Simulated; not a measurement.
## Angle-resolved view of bilayer InSe

Wanted: the bands by layer, the work function or ionisation potential, and valence spectra of bilayer InSe.

What experiments report for this system:
- Band energy, 2L, splitting at Gamma between v and v1 (±3/2): 0.87 eV (micro-ARPES; exfoliated bilayer under graphene; 100 K; Graphene-covered film; difference of two fitted band energies). “Indirect to direct gap crossover in two-dimensional InSe revealed by ARPES”, 2019, arxiv:1901.06943.

Calculated with an electronic-structure code; DFT, PBEsol, plane-wave PAW, default files, scalar-relativistic, in the first sound run; inputs show where later runs differ.

The database entry behind the starting cell differs from later determinations by our own check (c about 1.5 % long), so it need not match the best structure at ambient conditions.

## (1) Starting point

Symmetry: R3m, No. 160, trigonal system. The conventional cell has a = 4.000 Å, b = 4.000 Å, c = 25.320 Å, α = 90.00°, β = 90.00°, γ = 120.00°. In has 3 Se at 2.63 Å and 1 In at 2.82 Å nearest. Nearest to In lie 3 Se at 2.64 Å and 1 In at 2.82 Å. Nearest to Se lie 3 In at 2.63 Å. Se has 3 In at 2.64 Å nearest. Farther neighbours and most contacts between anions are not listed.

Coordinates:

```cif
data_structure
_symmetry_space_group_name_H-M 'P 1'
_symmetry_Int_Tables_number 1
_cell_length_a 8.7503
_cell_length_b 8.7503
_cell_length_c 8.7503
_cell_angle_alpha 26.425
_cell_angle_beta 26.425
_cell_angle_gamma 26.425
_cell_volume 116.95
loop_
_atom_site_label
_atom_site_type_symbol
_atom_site_fract_x
_atom_site_fract_y
_atom_site_fract_z
_atom_site_occupancy
In1 In 0.88860 0.88860 0.88860 1
In2 In 0.00000 0.00000 0.00000 1
Se3 Se 0.17190 0.17190 0.17190 1
Se4 Se 0.38350 0.38350 0.38350 1
```

## (2) The crystal that the slab is cut from

The crystal itself, as given and without relaxation, is the reference for what the surface changes.

Input file input.yaml:

```yaml
crystal:
  lattice:
    - [2.0, 1.1547005384, 8.44]
    - [-2.0, 1.1547005384, 8.44]
    - [0.0, -2.3094010768, 8.44]
  atoms:
    - { symbol: In, position: [0.8886, 0.8886, 0.8886] }
    - { symbol: In, position: [0.0, 0.0, 0.0] }
    - { symbol: Se, position: [0.1719, 0.1719, 0.1719] }
    - { symbol: Se, position: [0.3835, 0.3835, 0.3835] }
kpoints:
  mp_grid: { grid: [8, 8, 8] }
scf:
  occupations: { method: fermi_dirac, width: 0.02 }
  n_extra_bands: 4
hamiltonian:
  xc: pbesol
  pseudopotentials: { kind: paw }
output:
  forces: true
  stress: true
```

Run with:

```sh
> dft run input.yaml --threads 4 --pin off --max-ram 12288MiB --backend cpu --events-out ev --progress --plain --runs-dir out
```

Numbers of over 12 decimals in the logs are rounded to 6 here.

The program printed:

```text
basis.fft_grid_basis auto: the FFT boxes are laid along the combinations [[1, 0, -1], [0, 1, -1], [0, 0, 1]] of the cell's own vectors, 4.000, 4.000 and 8.750 Å long. The dense box has 27×27×60 points. Along the cell's own vectors, as sized, it would have 60×60×60, 4.94 times as many. Of the 6 symmetry operations that the crystal satisfies within crystal.symmetry.tolerance (time reversal apart; of a slab, those that  [...]
scf.n_extra_bands = 4 over 29 filled bands (N_el = 58.0): the run solves 33 bands
Engine: dft, x86_64-unknown-linux-gnu
Pseudopotentials: kind: paw
Pseudopotential: In, paw, valence charge 13, recommended cutoff 420 eV (normal), In.paw
Pseudopotential: Se, paw, valence charge 16, recommended cutoff 420 eV (normal), Se.paw
Functional definition: PBEsol
  exchange = pbesol_x
  correlation = pbesol_c
Crystal: 4 atoms, lattice volume = 116.948 Å³
Basis set: ecut = 420 eV, 2309 PW (Γ), FFT grids on a1−a3, a2−a3, a3, exchange–correlation on 54×54×120 points (8 copies of the dense FFT grid, shifted against one another)
Bands: 33, of which v1, the nominal top of the filled ones, is band 29 counted from 1 (28 counted from 0)
Symmetry: 6 space group operations
Space group: R3m (ITA 160), of the structure as read, at distance tolerance 4.9e-5 Å
k-points: 65 of 512 (time reversal used)
Non-local potential: In, projectors of the file, l = 0: 2, l = 1: 2, l = 2: 2, l = 3: 2
Non-local potential: Se, projectors of the file, l = 0: 2, l = 1: 2, l = 2: 3, l = 3: 1
PAW form: soft (Blöchl's): semilocal exchange-correlation on the pseudo side does not see the compensation charge
PAW frozen core: In, regenerated for the run's functional, and the local potential with it (the file was generated under x = pbe(κ = 0.804, μ = 0.219515), c = pbe(β = 0.066725))
PAW frozen core: Se, regenerated for the run's functional, and the local potential with it (the file was generated under x = pbe(κ = 0.804, μ = 0.219515), c = pbe(β = 0.066725))
PAW one-centre angular grid: In, 590 points (default); XC on 64 Gauss nodes
PAW one-centre angular grid: Se, 590 points (default); XC on 64 Gauss nodes
Initial density: superposition of atomic densities (neutral atoms: chi_scale 0, normalization atom), corrected by the library's trained network
Initial wavefunctions: pseudopotential atomic-orbital guess
Functional: x = pbesol(κ = 0.804, μ = 0.123457), c = pbesol(β = 0.046)
SCF iter   1: F=—  HF=-21901.165126 eV  |F-HF|=—  |Δ(HF+E_count)|=         —  Δρ=4.29e-3  dr2=4.75e-2  ethr=1.77e-3  ⟨swp⟩=6.8  Hψ=9298  notcnv=0
preconditioner: auto → Resta (q_TF=auto, 2.427 Å⁻¹)  ε∞=3.6  [insulator: Δε(μ)=0.330 eV  Ē_g=13.093 eV  σ=0.020 eV  W_gap=1.00  n_scr=30 (ndim 8)  ℏωp=21.2 eV  f_vac=0.086  D(μ)=0.00/eV (n_scr^D=0)  ε∞_Penn≈3.6]
SCF iter   2: F=—  HF=-21901.153853 eV  |F-HF|=—  |Δ(HF+E_count)|=   1.13e-2  Δρ=1.49e-3  dr2=2.81e-3  ethr=8.19e-5  ⟨swp⟩=2.9  Hψ=3111  notcnv=0
SCF iter   3: F=—  HF=-21901.153505 eV  |F-HF|=—  |Δ(HF+E_count)|=   3.48e-4  Δρ=6.23e-4  dr2=5.70e-4  ethr=4.85e-6  ⟨swp⟩=2.0  Hψ=2903  notcnv=0
SCF iter   4: F=—  HF=-21901.153585 eV  |F-HF|=—  |Δ(HF+E_count)|=   7.99e-5  Δρ=1.86e-4  dr2=5.28e-5  ethr=9.82e-7  ⟨swp⟩=2.0  Hψ=2632  notcnv=0
SCF iter   5: F=—  HF=-21901.153614 eV  |F-HF|=—  |Δ(HF+E_count)|=   2.89e-5  Δρ=4.50e-5  dr2=2.87e-6  ethr=9.10e-8  ⟨swp⟩=2.0  Hψ=2701  notcnv=0
SCF iter   6: F=—  HF=-21901.153618 eV  |F-HF|=—  |Δ(HF+E_count)|=   3.34e-6  Δρ=1.05e-5  dr2=1.74e-7  ethr=4.95e-9  ⟨swp⟩=2.4  Hψ=3471  notcnv=0
SCF iter   7: F=-21901.153618 eV  HF=-21901.153618 eV  |F-HF|=7.59e-9  |Δ(HF+E_count)|=   2.06e-7  Δρ=3.49e-6  dr2=1.79e-8  ethr=1.72e-10  ⟨swp⟩=4.0  Hψ=7951  notcnv=0
SCF 1 converged in 7 iterations: F = -21901.153618 eV  dr2 = 1.79e-8
  greatest PAW one-centre occupation: 1.000 electrons in one spin orbital (limit 2), on the Se atom at site 2 (counted from 0), in its partial waves of l = 2
SCF converged after 7 iterations
Free energy (F): -21901.153618 eV
Harris-Foulkes:  -21901.153618 eV  (|F-HF|=7.59e-9)
Internal energy: -21901.153618 eV  (E = F + TS)
E sigma→0 (E₀):  -21901.153618 eV
Entropy (-TS):   -0.000000 eV (-0.000 meV/atom)
Fermi energy:    7.316214 eV
--- Per-component energies (eV) ---
  E_band       = -921.045205
  E_kinetic    = 723.304209
  E_local      = -7924.132284  (includes V_loc(G=0)·N_el)
  E_nonlocal   = -448.435150
  E_hartree    = 3646.907595
  E_xc         = -632.959586
  E_vxc        = -395.076265  (∫ρ·V_xc dr)
  E_paw        = -11904.122128  (= ΣΔE_a)
  E_vpaw       = -170.524376  (= ΣTr[D̂ρ^β])
  E_aug_tail   = -0.001163  (compensation charges beyond the density's cutoff)
  E_ewald      = -5364.203816
  E_core_change = 2.488706  (= ΣΔE_core)
  E_smearing   = -0.000000  (= −TS)
  E_closure    = -0.000000  (closes the sum)
  Σ components = -21901.153618   (vs F -21901.153618, Δ=0.00e0)
--- Forces (eV/Å), atoms counted from 1 ---
  atom   1  In     0.00000000    -0.00000000     0.30031542
  atom   2  In    -0.00000000     0.00000000    -0.28227215
  atom   3  Se     0.00000000     0.00000000    -0.08728335
  atom   4  Se     0.00000000    -0.00000000     0.06923064
  max |Σ_I F_I| component: 9.44e-6 eV/Å
--- Stress (GPa, compression-positive) ---
        0.493412       0.000000       0.000000
        0.000000       0.493412       0.000000
        0.000000       0.000000      -0.487090
  P = ⅓ Tr σ = 0.1666 GPa (1.666 kbar)
```

Run time: 3.7 s. Hardware: 4 threads of Intel Xeon 6975P-C (Granite Rapids), shared host; peak memory 0.56 GiB; 14 s of CPU time.

Numbers from this step:

- free energy: -21901.1536 eV
- Fermi energy: 7.316 eV
- gap by band count: 0.3422 eV
- symmetry operations: 6
- pressure: 0.1666 GPa

The largest force, 0.30 eV/Å, shows that the atoms would still move at this level, mesh and basis.

## (3) Relaxation

System of this step: InSe. The cell holds 8 atoms: 4 Se and 4 In. Its edges and angles: a = 4.000 Å, b = 4.000 Å, c = 28.798 Å, α = 90.0°, β = 90.0°, γ = 120.0°. It derives from InSe. How the cell was made: sheets cut from a layered crystal; 2 sheets. Regions: L1, 1 atom (1 Se); L2, 1 atom (1 In); L3, 1 atom (1 In); mid, 2 atoms (2 Se); rest, 3 atoms (2 In and 1 Se). Vacuum lies along c.

The cut or typed positions aren't at rest, and spectra shift with geometry, so the relaxation comes first. A dispersion term is on, which sets the spacing of the sheets.

Input file input.yaml:

```yaml
crystal:
  lattice:
    - [4.0, 0.0, 0.0]
    - [-2.0, 3.464101615, 0.0]
    - [0.0, 0.0, 28.797712]
  atoms:
    - { symbol: Se, position: [0.0, 0.0, 0.739562643] }
    - { symbol: In, position: [0.333333333, 0.666666667, 0.695571509] }
    - { symbol: In, position: [0.333333333, 0.666666667, 0.597624561] }
    - { symbol: Se, position: [0.0, 0.0, 0.553516196] }
    - { symbol: Se, position: [0.333333333, 0.666666667, 0.446483804] }
    - { symbol: In, position: [0.666666667, 0.333333333, 0.40249267] }
    - { symbol: In, position: [0.666666667, 0.333333333, 0.304545722] }
    - { symbol: Se, position: [0.333333333, 0.666666667, 0.260437357] }
kpoints:
  mp_grid: { grid: [6, 6, 1] }
scf:
  occupations: { method: fermi_dirac, width: 0.02 }
  n_extra_bands: 8
hamiltonian:
  xc: pbesol
  pseudopotentials: { kind: paw }
  dispersion: d3bj
output:
  forces: true
  write_potential: true
  volumetric_format: []
relax:
  f_tol: 0.03
  max_steps: 45
```

The program printed:

```text
[...]
Crystal: 8 atoms, lattice volume = 399.033 Å³
Basis set: ecut = 420 eV, 7861 PW (Γ), exchange–correlation on 54×54×400 points (8 copies of the dense FFT grid, shifted against one another)
Bands: 66, of which v1, the nominal top of the filled ones, is band 58 counted from 1 (57 counted from 0)
Symmetry: 6 space group operations
[...]
k-points: 7 of 36 (time reversal used)
[...]
SCF iter   1: F=—  HF=-43804.242659 eV  |F-HF|=—  |Δ(HF+E_count)|=         —  Δρ=3.51e-3  dr2=1.68e-1  ethr=1.77e-3  ⟨swp⟩=7.9  Hψ=1978  notcnv=0
[...]
SCF iter   6: F=-43804.213295 eV  HF=-43804.213297 eV  |F-HF|=2.43e-6  |Δ(HF+E_count)|=   6.18e-5  Δρ=3.60e-5  dr2=1.21e-5  ethr=1.94e-8  ⟨swp⟩=11.0  Hψ=4440  notcnv=0
SCF 1 converged in 6 iterations: F = -43804.213295 eV  dr2 = 1.21e-5
[...]
relax step   1: F+E_penalty+E_count = -43804.21329500 eV  Δ(F+E_penalty+E_count) = +0.000e0 eV  max|allowed force component| = 3.481e-1 eV/Å  Δτ_max = 0.0000 Å  (6 SCF iters, dr2 threshold 2.25e-5 eV, accepted)
[...]
iter 1 solved again at ethr=6.70e-5 eV; its pass at ethr=3.10e-3 eV (dr2=7.77e-2 eV) is discarded
[...]
SCF iter   8: F=-43804.153711 eV  HF=-43804.153711 eV  |F-HF|=5.84e-8  |Δ(HF+E_count)|=   9.52e-7  Δρ=5.84e-6  dr2=2.56e-7  ethr=6.53e-9  ⟨swp⟩=10.0  Hψ=4139  notcnv=0
SCF 2 converged in 8 iterations: F = -43804.153711 eV  dr2 = 2.56e-7
relax step   2: F+E_penalty+E_count = -43804.15371075 eV  Δ(F+E_penalty+E_count) = +5.958e-2 eV  max|allowed force component| = 9.662e-1 eV/Å  Δτ_max = 0.1906 Å  (8 SCF iters, dr2 threshold 7.57e-6 eV, rejected (line search))
SCF iter   1: F=—  HF=-43804.247870 eV  |F-HF|=—  |Δ(HF+E_count)|=         —  Δρ=3.17e-3  dr2=2.32e-2  ethr=1.76e-4  ⟨swp⟩=5.6  Hψ=1285  notcnv=0  defer=19
[...]
SCF iter   8: F=-43804.242797 eV  HF=-43804.242797 eV  |F-HF|=3.43e-8  |Δ(HF+E_count)|=   3.87e-7  Δρ=3.57e-6  dr2=8.69e-8  ethr=8.62e-11  ⟨swp⟩=8.6  Hψ=3429  notcnv=0
SCF 3 converged in 8 iterations: F = -43804.242797 eV  dr2 = 8.69e-8
relax step   3: F+E_penalty+E_count = -43804.24279724 eV  Δ(F+E_penalty+E_count) = -2.950e-2 eV  max|allowed force component| = 1.223e-1 eV/Å  Δτ_max = 0.0926 Å  (8 SCF iters, accepted)
[...]
relax step   4: F+E_penalty+E_count = -43804.25495059 eV  Δ(F+E_penalty+E_count) = -1.215e-2 eV  max|allowed force component| = 6.725e-2 eV/Å  Δτ_max = 0.0602 Å  (7 SCF iters, dr2 threshold 9.34e-7 eV, accepted)
[...]
relax step   5: F+E_penalty+E_count = -43804.26073081 eV  Δ(F+E_penalty+E_count) = -5.780e-3 eV  max|allowed force component| = 1.262e-1 eV/Å  Δτ_max = 0.1460 Å  (9 SCF iters, accepted)
[...]
relax step   6: F+E_penalty+E_count = -43804.26481693 eV  Δ(F+E_penalty+E_count) = -4.086e-3 eV  max|allowed force component| = 5.157e-3 eV/Å  Δτ_max = 0.0434 Å  (5 SCF iters, dr2 threshold 4.82e-6 eV, accepted)
[...]
SCF iter   5: F=-43804.264818 eV  HF=-43804.264818 eV  |F-HF|=1.01e-9  |Δ(HF+E_count)|=   1.78e-8  Δρ=1.09e-6  dr2=9.01e-9  ethr=8.62e-11  ⟨swp⟩=7.6  Hψ=3122  notcnv=0
SCF 7 converged in 5 iterations: F = -43804.264818 eV  dr2 = 9.01e-9
relax step   7: F+E_penalty+E_count = -43804.26481845 eV  Δ(F+E_penalty+E_count) = -1.527e-6 eV  max|allowed force component| = 5.735e-3 eV/Å  Δτ_max = 0.0000 Å  (5 SCF iters, accepted)
NSCF: frozen V_eff on 7 k-points
the band table was solved once a step of the walk had ended and its energy, with any forces and stress, was formed, with the checks that follow a solve (2158 applications of the Hamiltonian). They found nothing against the state; the energy, forces and stress were not computed again (output.eigenvalues in the input reference)
SCF converged after 5 iterations
Free energy (F): -43804.264818 eV
[...]
Internal energy: -43804.264818 eV  (E = F + TS)
E sigma→0 (E₀):  -43804.264818 eV
Fermi energy:    2.177180 eV
[...]
--- Forces (eV/Å), atoms counted from 1 ---
  atom   1  Se     0.00000000    -0.00000000     0.00147463
  atom   2  In     0.00000000     0.00000000     0.00138710
  atom   3  In     0.00000000     0.00000000    -0.00012638
  atom   4  Se     0.00000000    -0.00000000     0.00573669
  atom   5  Se    -0.00000000    -0.00000000    -0.00405653
  atom   6  In     0.00000000     0.00000000    -0.00134959
  atom   7  In    -0.00000000     0.00000000    -0.00180950
  atom   8  Se     0.00000000    -0.00000000    -0.00124542
  max |Σ_I F_I| component: 1.10e-5 eV/Å
--- Band table (eV; the first three rows and the last of 7) ---
  k-point 0: bands = [... 54 lower, 0.8199, 0.8974, 0.8974, 1.6090, 2.6639, 3.4763, 4.0576, 4.1625, ... 4 higher]
  k-point 1: bands = [... 54 lower, 0.5196, 0.6527, 1.1111, 1.6543, 3.7626, 4.0206, 4.6893, 4.7851, ... 4 higher]
  k-point 2: bands = [... 54 lower, 0.0164, 0.1964, 0.7845, 0.9968, 3.5191, 3.7307, 3.9294, 4.1779, ... 4 higher]
  k-point 6: bands = [... 54 lower, -0.2167, -0.0447, 0.1260, 0.3819, 3.6690, 3.7969, 4.4912, 4.5346, ... 4 higher]
--- Relaxed structure (7 steps of the walk, 6 accepted, 0 SCFs on fresh bases) ---
  F+E_penalty+E_count = -43804.26481845 eV   max|allowed force component| = 5.735e-3 eV/Å
  atoms:
    - { symbol: Se, position: [-2.775557561562892e-17, -1.6190752446758435e-17, 0.730935] }
    - { symbol: In, position: [0.333333, 0.666667, 0.686797] }
    - { symbol: In, position: [0.333333, 0.666667, 0.591168] }
[...]
- { symbol: Se, position: [0.333333, 0.666667, 0.452823] }
    - { symbol: In, position: [0.666667, 0.333333, 0.408898] }
    - { symbol: In, position: [0.666667, 0.333333, 0.313288] }
    - { symbol: Se, position: [0.333333, 0.666667, 0.269145] }
```

Elapsed: 21 s, on 4 threads; peak memory 0.98 GiB.

Step by step:

```
step  energy less that of the first step (eV)  largest force component (eV/Å)
   1                                   0.0000                          0.3481
   2                                   0.0596                          0.9662
   3                                  -0.0295                          0.1222
   4                                  -0.0417                          0.0673
   5                                  -0.0474                          0.1262
   6                                  -0.0515                          0.0052
   7                                  -0.0515                          0.0057
```

Relaxation step 2 was tried and not accepted.

The run keeps the 6 symmetry operations that it works with, so distortions that break them were not tested.

The atoms that moved most (Å):

```
atom     dx     dy      dz  length
 In2  0.000  0.000  -0.253   0.253
 In7  0.000  0.000   0.252   0.252
 Se8  0.000  0.000   0.251   0.251
 Se1  0.000  0.000  -0.248   0.248
 In3  0.000  0.000  -0.186   0.186
 In6  0.000  0.000   0.184   0.184
 Se5  0.000  0.000   0.183   0.183
 Se4  0.000  0.000  -0.182   0.182
```

This step gave:

```
free energy                                                         : -43804.2648 eV
Fermi energy                                                        : 2.177 eV
gap on the k-mesh                                                   : 1.010 eV
ionisation potential, upper face                                    : 5.603 eV
upper vacuum level less the lowest empty level (Kohn–Sham affinity) : 4.593 eV
ionisation potential, lower face                                    : 5.603 eV
```

The relaxation ends 6.4 meV an atom lower, with a largest force component of 0.0057 eV/Å.

(Continued in part 2 of 4.)

[Logs are printed without paths, hosts, clocks, repeated set-up lines and the standing remarks that a program may print on its own settings, such as how far it seeks lower states.]

[Hosts, paths, dates, database ids (printed as entryN), source tags and the programs' standing remarks are cut or masked in the printed files.]

[Maps of the electrostatic potential energy from the program leave out the sawtooth potential of an applied field or a dipole correction, so their vacuum need not be flat; work functions include it.]
